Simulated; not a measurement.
## BP (F-43m): stress along the axis against strain, fitted and tested on a withheld row

System: BP (F-43m), 1 B and 1 P in the cell. From the study “BP (F-43m): modes against uniaxial strain along [001]”.

Method: DFT LDA, scalar-relativistic, plane waves, PAW; PAW set soft_1. Settings shared by all rows: cutoff 420 eV. The PAW files were made for PBE; the program adapts parts of them to the functional of the run, but their partial waves stay those of PBE, an approximation that was not tested in this session. Only the zone centre was solved, so an instability at another wavevector cannot show here.

Stress is positive in compression; energies are extrapolated to zero smearing, and E0 is that at rest; the edges not held and the atoms are relaxed in each cell.

Results; the value marked ? is withheld:

```csv
strain (%),stress along the axis (GPa)
-4,12.82
-3,9.68
-2,6.48
-1,?
0,0.00
1,-3.27
2,-6.54
3,-9.81
4,-13.07
```

Q: What stress along the axis should the row at strain = -1 % hold? Fit a suitable law to the other rows.

**Law.** Hooke's law makes the stress proportional to the strain at first, and higher-order elasticity bends the line, so a cubic is fitted; stress is positive in compression. In symbols, σ = c0 + c1 x + c2 x² + c3 x³, x in %, with stress along the axis in GPa.

**Fit.** Least squares on 8 rows gives c0 = 0.0010315, c1 = -3.2626, c2 = -0.0077509 and c3 = 0.0016398.

```
strain (%)  computed      fit  computed − fit
        -4     12.82   12.822          -0.002
        -3      9.68    9.675           0.005
        -2      6.48    6.482          -0.002
         0      0.00    0.001          -0.001
         1     -3.27   -3.268          -0.002
         2     -6.54   -6.542           0.002
         3     -9.81   -9.812           0.002
         4    -13.07  -13.068          -0.002
```

The slope at zero strain gives a Young’s modulus of −100 c1 = 326 GPa along [001].

**Prediction.** At strain = -1 % the law predicts 3.254 GPa. The computed value is 3.26 GPa, within one unit of its last digit of the prediction. The row lies between fitted rows, so this is an interpolation. The miss is of the size of the rounding of the printed values.

Measured cost of this study's runs, whether or not they are used above (LDA, BP, 2 atoms, cutoff 420 eV), all on 4 threads of Arm Neoverse V2, shared host:

| run | k-mesh | runs | wall time |
| --- | --- | --- | --- |
| cell relaxation | 10×10×10 | 1 | 1.9 s |
| cell relaxation | 12×12×12 | 9 | 1.8 to 3.9 s each |
| DFPT phonons | 12×12×12 | 9 | 8.8 to 31 s each |

[Logs are printed without paths, hosts, clocks, repeated set-up lines and the standing remarks that a program may print on its own settings, such as how far it seeks lower states.]

[Hosts, paths, dates, database ids (printed as entryN), source tags and the programs' standing remarks are cut or masked in the printed files.]
